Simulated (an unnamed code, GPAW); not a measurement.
# Optical response of a layer of BeI2 (model structure)

A sheet has no bulk dielectric constant, so the results for BeI2 (model structure) are given per area. The cell was made here by substitution or stacking, whether or not such a phase is known. The cell is first relaxed with the unnamed code.

Main program and level: GPAW 26.7.0; DFT, PBE, plane-wave PAW (GPAW data sets), scalar-relativistic, RPA, optical limit.

Most raw output is cut from this account.

### Step 1. Starting point

The cell holds 3 atoms: 2 I and 1 Be. Its edges and angles: a = 3.740 Å, b = 3.740 Å, c = 30.015 Å, α = 90.0°, β = 90.0°, γ = 120.0°. All Mg replaced by Be in a single layer of MgI2. Vacuum lies along c. The height across the vacuum is the one that the program set for its solve, not the one typed.

### Step 2. Relaxation

The structure was built or cut out here, so it is relaxed before any spectrum is computed.

This step: DFT, PBE, plane-wave PAW, default files, scalar-relativistic, relaxation (unnamed code).

File input.yaml:

```yaml
crystal:
  lattice:
    - [3.7398329389, 0.0, 0.0]
    - [-1.8699164694, 3.238790331, 0.0]
    - [0.0, 0.0, 19.44]
  atoms:
    - { symbol: I, position: [0.0, 0.0, 0.57992526] }
    - { symbol: I, position: [0.6666666667, 0.3333333333, 0.42007474] }
    - { symbol: Be, position: [0.3333333333, 0.6666666667, 0.5] }
  periodic: [true, true, false]
kpoints:
  mp_grid: { grid: [7, 7, 1] }
scf:
  occupations: { method: fermi_dirac, width: 0.05 }
hamiltonian:
  xc: pbe
output:
  forces: true
  stress: true
relax:
  f_tol: 0.02
  max_steps: 50
  cell: {}
```

Started as:

```console
dft run input.yaml --threads 1 --pin off --max-ram 4096MiB --backend cpu --events-out ev --progress --plain --runs-dir out
```

Elapsed: 15 s, on 1 thread of AMD EPYC 9R45, shared host; peak memory 0.57 GiB.

With the open boundary the program solves in a cell lengthened to 30.0 Å along the normal; volumes below are of that cell.

The steps of the relaxation:

| step | energy less that of the first step (eV) | largest force component (eV/Å) | volume (Å³) |
| --- | --- | --- | --- |
| 1 | 0.0000 | 0.1827 | 363.56 |
| 2 | 0.1533 | 1.4025 | 386.58 |
| 3 | -0.0372 | 0.1396 | 374.43 |
| 4 | -0.0486 | 0.0394 | 381.11 |
| 5 | -0.0503 | 0.0013 | 385.05 |
| 6* | -0.0508 | 0.0013 | 385.05 |

Relaxation steps marked * repeat the geometry before them on a plane-wave basis chosen anew for their cell, so energy and pressure can jump there. Relaxation step 2 was tried and not accepted.

The run keeps the 12 symmetry operations that it works with, so distortions that break them were not tested.

| cell as run | before | after | change |
| --- | --- | --- | --- |
| a (Å) | 3.740 | 3.849 | +2.9 % |
| b (Å) | 3.740 | 3.849 | +2.9 % |

The atoms that moved most (Å, along periodic axes as changes of fractional coordinates times the final cell, across vacuum about the mean position):

| atom | dx | dy | dz | length |
| --- | --- | --- | --- | --- |
| I1 | 0.000 | 0.000 | -0.041 | 0.041 |
| I2 | 0.000 | 0.000 | 0.041 | 0.041 |

Final coordinates:

```
I Be
1.0
     3.84881    0.00000    0.00000
    -1.92441    3.33317    0.00000
     0.00000    0.00000   30.01499
I Be
2 1
Direct
  0.00000 0.00000 0.37425
  0.66667 0.33333 0.27343
  0.33333 0.66667 0.32384
```

The relaxation ends with a largest force component of 0.0013 eV/Å.

### Step 3. Ground state

The self-consistent density comes first; it also tells whether there is a gap, which decides the occupations and the need for a Drude term.

This step: DFT, PBE, plane-wave PAW (GPAW data sets), scalar-relativistic, ground state (GPAW 26.7.0).

The cell differs from the one that the last finished run ended in (c 30.015 → 19.440 Å).

File gs.py:

```python
from ase import Atoms
from ase.dft.bandgap import bandgap
from gpaw import GPAW, PW, FermiDirac

atoms = Atoms(['I', 'I', 'Be'],
              cell=[[3.848810172326, -0.000000000029, 0.000000000000],
                    [-1.924405086138, 3.333167383592, 0.000000000000],
                    [0.000000000000, 0.000000000000, 19.440000000000]],
              scaled_positions=[[0.000000000000, 0.000000000000, 0.577837010400],
                                [0.666666666667, 0.333333333333, 0.422162989600],
                                [0.333333333333, 0.666666666667, 0.500000000000]],
              pbc=[True, True, False])
atoms.calc = GPAW(mode=PW(450), xc='PBE', kpts={'size': (7, 7, 1), 'gamma': True},
                  occupations=FermiDirac(0.05), maxiter=150, txt='gs.txt')
print('energy (eV)', atoms.get_potential_energy())
print('Fermi level (eV)', atoms.calc.get_fermi_level())
print('valence electrons', atoms.calc.get_number_of_electrons())
print('gap (eV)', bandgap(atoms.calc, output=None)[0])
print('direct gap (eV)', bandgap(atoms.calc, direct=True, output=None)[0])
atoms.calc.write('gs.gpw')
```

Started as:

```console
OMP_NUM_THREADS=1 python gs.py
```

Read-outs, printed or worked out from the files:

| Item | Value |
| --- | --- |
| energy | -7.587 eV |
| Fermi energy | -1.133 eV |
| gap on the k-mesh | 2.610 eV |
| direct gap on the mesh | 3.047 eV |
| electrons | 16 |

There is a gap, 2.61 eV on this mesh (points off the mesh can give less), so no carriers' term is needed.

### Step 4. Bands for the response

At the fixed density, many empty bands are solved on the mesh of the response, since the spectrum sums over them.

This step: DFT, PBE, plane-wave PAW (GPAW data sets), scalar-relativistic, bands at fixed density (GPAW 26.7.0).

File nscf.py:

```python
from ase.dft.bandgap import bandgap
from gpaw import GPAW, FermiDirac

calc = GPAW('gs.gpw').fixed_density(kpts={'size': (16, 16, 1), 'gamma': True}, nbands=54, convergence={'bands': 48},
                                    occupations=FermiDirac(0.001), txt='nscf.txt')
print('gap (eV)', bandgap(calc, output=None)[0])
print('direct gap (eV)', bandgap(calc, direct=True, output=None)[0])
print('top band over the Fermi level (eV)', min(calc.get_eigenvalues(kpt=k)[47] for k in range(len(calc.get_ibz_k_points()))) - calc.get_fermi_level())
calc.write('full.gpw', mode='all')
```

Started as:

```console
OMP_NUM_THREADS=1 python nscf.py
```

Read-outs, printed or worked out from the files:

```
gap on the k-mesh      : 2.527 eV
direct gap on the mesh : 3.002 eV
```

### Step 5. Dielectric function, RPA

Transitions between filled and empty bands, summed over the zone, give the optical response, so mesh, band count and broadening shape it.

The induced potential is part of this response.

This step: DFT, PBE, plane-wave PAW (GPAW data sets), scalar-relativistic, RPA, optical limit (GPAW 26.7.0).

File df.py:

```python
from gpaw.response.df import DielectricFunction

df = DielectricFunction('full.gpw', frequencies={'type': 'nonlinear', 'domega0': 0.03, 'omega2': 8},
                        ecut=80,
                        eta=0.1,
                        nbands=48,
                        truncation='2D',
                        txt='df.txt')
for direction in ['x', 'z']:
    df.get_polarizability(xc='RPA', direction=direction, filename=f'df_{direction}.csv')
```

Started as:

```console
OMP_NUM_THREADS=1 python df.py
```

Read-outs, printed or worked out from the files:

```
static polarisability along x : 2.413 Å
strongest absorbance peak     : 5.563 eV
peak absorbance               : 19.76 %
```

The absorbance of the free sheet, E ∥ x has structure finer than the step of the table below, so its rows give means over 0.5 eV, whole bins alone (the curve runs from 0 to 15.0 eV). Peaks (eV: height): 4.93: 18.5, 5.56: 19.8, 6.66: 17.1, 9.35: 9.17.

Values under the direct gap are tails of Lorentzian lines. Absorbance of the free sheet, E ∥ x against photon energy; means over each step:

| photon energy (eV) | absorbance of the free sheet, E ∥ x (%) |
| --- | --- |
| 0.5 | 0.00255 |
| 1.0 | 0.0102 |
| 1.5 | 0.0255 |
| 2.0 | 0.0539 |
| 2.5 | 0.114 |
| 3.0 | 0.409 |
| 3.5 | 1.42 |
| 4.0 | 3.16 |
| 4.5 | 8.44 |
| 5.0 | 15.8 |
| 5.5 | 17.0 |
| 6.0 | 13.1 |
| 6.5 | 14.6 |
| 7.0 | 13.4 |
| 7.5 | 12.0 |
| 8.0 | 8.97 |
| 8.5 | 7.23 |
| 9.0 | 8.74 |
| 9.5 | 7.91 |
| 10.0 | 6.61 |
| 10.5 | 7.14 |
| 11.0 | 7.52 |
| 11.5 | 6.09 |
| 12.0 | 5.51 |
| 12.5 | 6.02 |
| 13.0 | 4.96 |
| 13.5 | 4.65 |
| 14.0 | 4.16 |
| 14.5 | 3.68 |

The Im polarisability per area has structure finer than the step of the table below, so its rows give means over 0.5 eV, whole bins alone (the curve runs from 0 to 15.0 eV). Peaks (eV: height): E ∥ x 4.93: 7.35, 5.56: 7.06, 6.66: 4.92; E ∥ z 14.22: 0.416.

Values under the direct gap are tails of Lorentzian lines. The Im polarisability per area by photon energy; means over each step:

| photon energy (eV) | E ∥ x (Å) | E ∥ z (Å) |
| --- | --- | --- |
| 0.5 | 0.00738 | 1.8e-4 |
| 1.0 | 0.0157 | 3.6e-4 |
| 1.5 | 0.0263 | 5.5e-4 |
| 2.0 | 0.0420 | 7.6e-4 |
| 2.5 | 0.0713 | 1.0e-3 |
| 3.0 | 0.211 | 0.00129 |
| 3.5 | 0.645 | 0.00173 |
| 4.0 | 1.28 | 0.00255 |
| 4.5 | 3.24 | 0.00420 |
| 5.0 | 6.01 | 0.00991 |
| 5.5 | 5.92 | 0.0218 |
| 6.0 | 3.98 | 0.0460 |
| 6.5 | 4.16 | 0.0544 |
| 7.0 | 3.53 | 0.0678 |
| 7.5 | 2.88 | 0.0745 |
| 8.0 | 1.95 | 0.0966 |
| 8.5 | 1.44 | 0.121 |
| 9.0 | 1.68 | 0.161 |
| 9.5 | 1.43 | 0.149 |
| 10.0 | 1.11 | 0.164 |
| 10.5 | 1.15 | 0.178 |
| 11.0 | 1.17 | 0.158 |
| 11.5 | 0.888 | 0.171 |
| 12.0 | 0.765 | 0.214 |
| 12.5 | 0.806 | 0.239 |
| 13.0 | 0.632 | 0.306 |
| 13.5 | 0.568 | 0.370 |
| 14.0 | 0.489 | 0.400 |
| 14.5 | 0.414 | 0.342 |

Table of Re polarisability per area by photon energy:

| photon energy (eV) | E ∥ x (Å) | E ∥ z (Å) |
| --- | --- | --- |
| 0.0 | 2.41 | 0.397 |
| 0.5 | 2.43 | 0.398 |
| 1.0 | 2.49 | 0.399 |
| 1.5 | 2.59 | 0.401 |
| 2.0 | 2.76 | 0.404 |
| 2.5 | 3.02 | 0.409 |
| 3.0 | 3.51 | 0.415 |
| 3.5 | 4.06 | 0.422 |
| 4.0 | 4.74 | 0.431 |
| 4.5 | 5.83 | 0.444 |
| 5.0 | 2.26 | 0.461 |
| 5.5 | 1.95 | 0.478 |
| 6.0 | -0.340 | 0.485 |
| 6.5 | 0.516 | 0.495 |
| 7.0 | -1.80 | 0.500 |
| 7.5 | -1.48 | 0.509 |
| 8.0 | -1.61 | 0.527 |
| 8.5 | -1.04 | 0.531 |
| 9.0 | -0.892 | 0.533 |
| 9.5 | -1.25 | 0.500 |
| 10.0 | -0.897 | 0.521 |
| 10.5 | -0.630 | 0.512 |
| 11.0 | -1.01 | 0.532 |
| 11.5 | -0.906 | 0.596 |
| 12.0 | -0.854 | 0.586 |
| 12.5 | -0.757 | 0.636 |
| 13.0 | -0.814 | 0.652 |
| 13.5 | -0.729 | 0.634 |
| 14.0 | -0.757 | 0.580 |
| 14.5 | -0.642 | 0.539 |

### Step 6. Summary of results

| Item | Value |
| --- | --- |
| static polarisability along x | 2.41 Å |
| strongest absorbance peak | 5.56 eV |
| peak absorbance | 19.8 % |

What this shows: At this level (PBE, RPA) the BeI2 sheet has a static in-plane polarisability of 2.41 Å and absorbs 0.1 % of green light at normal incidence. In the base run the highest peak of the absorbance is 19.8 % of normally incident light, at 5.56 eV (E ∥ x, up to 15 eV). On the mesh the gap is 2.53 eV and the least direct gap 3.00 eV, so on this mesh the band edges lie at different points. Excitons and phonon-assisted transitions are missing; PBE gaps are as a rule too small, which pulls the onset down and the polarisability up. Spin-orbit coupling is left out although heavy atoms are present. The sum runs over mesh points, so small or evenly spaced maxima can still be ripples of the mesh. GPAW gives the polarisability directly, with the Coulomb interaction cut off across the sheet. The mesh misses the corner K of the hexagonal zone, so gaps read from it can be too wide where band edges lie there.

[Machine, clock and banner lines and Python warnings are left out of the logs.]

[Logs are printed without paths, hosts, clocks, repeated set-up lines and the standing remarks that a program may print on its own settings, such as how far it seeks lower states.]

[Hosts, paths, dates, database ids (printed as entryN), source tags and the programs' standing remarks are cut or masked in the printed files.]
